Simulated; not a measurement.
Planning a run of the program on HgS (Cinnabar). The input:

```yaml
crystal:
  lattice:
    - [4.145, 0.0, 0.0]
    - [-2.0725, 3.5896752987, 0.0]
    - [0.0, 0.0, 9.496]
  atoms:
    - { symbol: Hg, position: [0.7198, 0.0, 0.6666666667] }
    - { symbol: Hg, position: [0.0, 0.7198, 0.3333333333] }
    - { symbol: Hg, position: [0.2802, 0.2802, 0.0] }
    - { symbol: S, position: [0.4889, 0.0, 0.1666666667] }
    - { symbol: S, position: [0.0, 0.4889, 0.8333333333] }
    - { symbol: S, position: [0.5111, 0.5111, 0.5] }
kpoints:
  mp_grid: { grid: [6, 6, 2] }
  band_path:
    path:
      - [0.0, 0.0, 0.0]
      - [0.5, 0.0, 0.0]
      - [0.33333333, 0.33333333, 0.0]
      - [0.0, 0.0, 0.5]
      - [0.5, 0.0, 0.5]
      - [0.33333333, 0.33333333, 0.5]
      - [0.0, 0.0, 0.3]
    npoints: 1
hamiltonian:
  xc: hse06
scf:
  occupations: { method: fixed }
  n_extra_bands: 12
magnetization:
  noncollinear: true
  spin_orbit: true
output:
  eigenvalues: true
```

```sh
dft run input.yaml --threads 3 --pin off --max-ram 92160MiB --backend cuda --events-out ev --progress --plain --runs-dir out --devices 1 --max-vram 13GiB
```

Estimate wall time and host memory on 1 × NVIDIA H100 80GB HBM3 (shared by 6 runs) with 3 threads of AMD EPYC 7R13 (Zen 3), shared host.

It took 90 s; on shared hardware allow 45 s to 3 min. Peak host memory was 2.5 GiB. The sizes that set the cost: 2683 plane waves a state, 14 irreducible k points and 14 SCF cycles.

Exact exchange couples every pair of k points and filled bands, so it costs far more than a semilocal run.

[Paths, hosts, dates, memory and timing lines, banners, echoed tables and standing remarks are left out of the program output.]

[Logs are printed without paths, hosts, clocks, repeated set-up lines and the standing remarks that a program may print on its own settings, such as how far it seeks lower states.]

[Runs of the session that timed out or met a known fault of the program may be left out.]

[Cells called generated may have been cut or substituted from an entry of the Crystallography Open Database or the Materials Project.]

[Hosts, paths, dates, database ids (printed as entryN), source tags and the programs' standing remarks are cut or masked in the printed files.]
